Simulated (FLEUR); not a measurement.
# EuS: parallel and opposed starts, part 3 of 3

Aim: find out whether EuS carries moments, and which collinear order costs least.

FLEUR MaX-R8.1; PBE with U = 6 eV on Eu f; all-electron FLAPW, Dirac cores, scalar-relativistic bands.

So far, largest spin moment in the muffin-tin sphere (μB): step 2 (run 1 (ferro +)) 6.94; step 3 (run 2 (antiferro q=(0,1/2,1/2) +-)) 6.94; step 4 (order 3, typed as antiferro q=(0,0,1/2) +-) 6.95.

The database entry behind the starting cell differs from later determinations by our own check (0.1 to 0.3 % short, probably kX units), so it need not match the best structure at ambient conditions.

## 5. Start 4: no spin polarisation

A spinless run shows what the cell costs with no moments; under a U that can hold a penalty on part-filled orbitals beside the lost exchange.

The k list default-1 (kpts.xml, not shown) is a Γ-centred 8×8×8 mesh.

inp.xml

```
<?xml version="1.0" encoding="UTF-8" standalone="no"?>
<fleurInput fleurInputVersion="0.39">
   <comment>
      EuS
   </comment>
   <calculationSetup>
      <cutoffs Kmax="3.6" Gmax="10.8" GmaxXC="10.8" numbands="0"/>
      <scfLoop itmax="120" minDistance="0.0001" maxIterBroyd="15" imix="Anderson" alpha="0.05" precondParam="0.0" spinf="2.0" sdNocoIR="T"/>
      <coreElectrons ctail="T" frcor="F" kcrel="0" coretail_lmax="0"/>
      <xcFunctional name="pbe" relativisticCorrections="F"/>
      <magnetism jspins="1"/>
      <soc l_soc="F" theta="0.0" phi="0.0" spav="F"/>
      <expertModes spex="0" secvar="F"/>
      <geometryOptimization l_f="F" forcealpha="1.0" forcemix="BFGS" epsdisp="0.00001" epsforce="0.00001"/>
      <ldaU l_linMix="F" mixParam="0.05" spinf="1.0"/>
   </calculationSetup>
   <cell>
      <bzIntegration valenceElectrons="23.0" mode="hist" fermiSmearingEnergy="0.00183747">
         <kPointListSelection listName="default-1"/>
         <xi:include xmlns:xi="http://www.w3.org/2001/XInclude" href="kpts.xml"> </xi:include>
      </bzIntegration>
      <xi:include xmlns:xi="http://www.w3.org/2001/XInclude" href="sym.xml"> </xi:include>
      <bulkLattice scale="1.0">
         <bravaisMatrix>
            <row-1>    0.0000000000000000     5.6285492621210995     5.6285492621210995</row-1>
            <row-2>    5.6285492621210995     0.0000000000000000     5.6285492621210995</row-2>
            <row-3>    5.6285492621210995     5.6285492621210995     0.0000000000000000</row-3>
         </bravaisMatrix>
      </bulkLattice>
   </cell>
   <atomSpecies>
      <species name="Europium (Eu)" element="Eu" atomicNumber="63">
         <mtSphere radius="2.8" gridPoints="925" logIncrement="0.014"/>
         <atomicCutoffs lmax="10" lnonsphr="8"/>
         <electronConfig flipSpins="F">
            <coreConfig>(1s1/2) (2s1/2) (2p1/2) (2p3/2) (3s1/2) (3p1/2) (3p3/2) (4s1/2) (3d3/2) (3d5/2) (4p1/2) (4p3/2) (4d3/2) (4d5/2)</coreConfig>
            <valenceConfig>(5s1/2) (5p1/2) (5p3/2) (6s1/2) (4f5/2) (4f7/2)</valenceConfig>
            <stateOccupation state="(4f5/2)" spinUp="1.500000" spinDown="1.500000"/>
            <stateOccupation state="(4f7/2)" spinUp="2.000000" spinDown="2.000000"/>
         </electronConfig>
         <energyParameters s="6" p="6" d="5" f="4"/>
         <ldaU l="3" U="6.0" J="0.0" l_amf="F"/>
         <lo type="SCLO" l="0" n="5" eDeriv="0"/>
         <lo type="SCLO" l="1" n="5" eDeriv="0"/>
      </species>
      <species name="Sulfur (S)" element="S" atomicNumber="16">
         <mtSphere radius="2.17" gridPoints="717" logIncrement="0.016"/>
         <atomicCutoffs lmax="8" lnonsphr="6"/>
         <electronConfig flipSpins="F">
            <coreConfig>(1s1/2) (2s1/2) (2p1/2) (2p3/2)</coreConfig>
            <valenceConfig>(3s1/2) (3p1/2) (3p3/2)</valenceConfig>
            <stateOccupation state="(3p1/2)" spinUp="0.666667" spinDown="0.666667"/>
            <stateOccupation state="(3p3/2)" spinUp="1.333333" spinDown="1.333333"/>
         </electronConfig>
         <energyParameters s="3" p="3" d="3" f="4"/>
      </species>
   </atomSpecies>
   <atomGroups>
      <atomGroup species="Europium (Eu)">
         <relPos label="                   1">.0000000000 .0000000000 .0000000000</relPos>
         <force calculate="T" relaxXYZ="TTT"/>
      </atomGroup>
      <atomGroup species="Sulfur (S)">
         <relPos label="                   2">1.000/2.000 1.000/2.000 1.000/2.000</relPos>
         <force calculate="T" relaxXYZ="TTT"/>
      </atomGroup>
   </atomGroups>
   <output dos="F" band="F" slice="F">
      <bandDOS minEnergy="-.5*Htr" maxEnergy="0.5*Htr" sigma="0.015" storeEVData="T"/>
      <plotting iplot="0" polar="F">
         <plot TwoD="T" vec1="  1.0  0.0  0.0" vec2="  0.0  1.0  0.0" vec3="  0.0  0.0  1.0" zero="  0.0  0.0  0.0" file="plot"/>
      </plotting>
      <moessbauerParams electricFieldGradient="F" isomerShift="F" coreHyperfine="F" valenceHyperfine="F"/>
   </output>
</fleurInput>
```

crystal.txt

```
EuS
&input film=F cartesian=F /
0.00000000000  2.97850000000  2.97850000000
2.97850000000  0.00000000000  2.97850000000
2.97850000000  2.97850000000  0.00000000000
1.8897261246
1.0 1.0 1.0

2
63 0.00000000000  0.00000000000  0.00000000000
16 0.50000000000  0.50000000000  0.50000000000

&kpt div1=8 div2=8 div3=8 gamma=T /
```

Run with:

```
$ OMP_NUM_THREADS=1 inpgen -f crystal.txt > inpgen.log  # inp.xml is then edited as shown
$ OMP_NUM_THREADS=1 mpirun -n 4 fleur_MPI > fleur.log
```

The log of the run:

```text
[banner, memory and clock lines left out]
Welcome to FLEUR        (www.flapw.de)
      MaX-Release 8.1          (www.max-centre.eu)

 ========== k-point set info ==========
 Selected k-point list: default-1
 k-point list type: mesh
 0 x 0 x 0
 Number of k points: 32

 [... set-up left out ...]
 no density matrix found ... skipping LDA+U
 Reset of history
 Iteration:     1   Distance:      61.42234805 me/bohr^3
 Iteration:     2   Distance:      38.50946745 me/bohr^3
 Iteration:     3   Distance:      50.61817786 me/bohr^3
 Iteration:     4   Distance:      28.08766938 me/bohr^3
[...]
<sumOfEigenvalues value="    -6908.6851745075">
               <coreElectrons value="-6904.5917345184"/>
               <valenceElectrons value="-4.0934399891"/>
            </sumOfEigenvalues>
         [... left out ...]
            <freeEnergy value="-11251.5174773714"/>
            <extrapolationTo0K value="-11251.5169173497"/>
         </totalEnergy>
         [... left out ...]
         <ldaUDensityMatrixConvergence>
            <distance spin="1" distance="0.000001"/>
         </ldaUDensityMatrixConvergence>
         <densityConvergence units="me/bohr^3">
            <chargeDensity spin="1" distance="0.0000143169"/>
         </densityConvergence>
      </iteration>
```

Run time: 21 s. Hardware: 4 MPI ranks of Intel Xeon Platinum 8488C (Sapphire Rapids), shared host; peak memory 0.24 GiB.

Numbers from this step:

| Property | Result |
| --- | --- |
| free energy | -306169.3879 eV |
| program's band gap on this mesh (in a metal only a level spacing) | 0.02795 eV |
| final state | non-magnetic (no spin polarisation) |

It lies 8438 meV a seeded atom over the first start.

## 6. Energies of the orders

Free energies are divided by the number of seeded atoms, so that cells of unlike size compare. Wavevectors q in the names are fractions of the primitive cell's reciprocal vectors.

Orders:

```tsv
start	final state	typed order kept	energy over the lowest (meV a seeded atom)	largest sphere moment (μB)	net moment (μB a primitive cell)	mesh matched	CPU time (s)
ferro +	ferromagnetic, with opposed induced moments	yes	0	6.943	7	yes	60.05
antiferro q=(0,1/2,1/2) +-	antiferromagnetic	yes	5.596	6.938	0	yes	410.7
antiferro q=(0,0,1/2) +-	antiferromagnetic	yes	2.227	6.948	0	yes	348.1
no spin polarisation	non-magnetic	-	8438	0	0	yes	82.13
```

## 7. What came out

```
lowest state found                                                       : ferromagnetic (typed ferro +)
largest site spin moment                                                 : 6.94 μB
next finished state                                                      : antiferromagnetic, 2.23 meV a seeded atom higher
spinless run over the lowest (under a U no clean measure of the moments) : 8438 meV a seeded atom
```

**Reading.** The lowest state found is ferromagnetic, reached from the start ferro +, with moments up to 6.94 μB. The two lowest states lie so close that the mesh, the functional or spin–orbit coupling could swap them. Under a U a spinless run can be left with part-filled orbitals, which the U penalises, or fall into a low-spin state, so its energy is no clean measure of what the moments gain. This is the lowest of 4 finished starts, no proof of the ground state. The f shell is half filled, so the spin-only picture is fair.

[Logs and program files are shortened in this print: banners, set-up blocks, solver, clock and traceback lines can be left out without a mark of their own.]

[Logs are printed without paths, hosts, clocks, repeated set-up lines and the standing remarks that a program may print on its own settings, such as how far it seeks lower states.]

[Hosts, paths, dates, database ids (printed as entryN), source tags and the programs' standing remarks are cut or masked in the printed files.]

[Where a cell is said to come from a database of computed structures, the database is the Materials Project.]
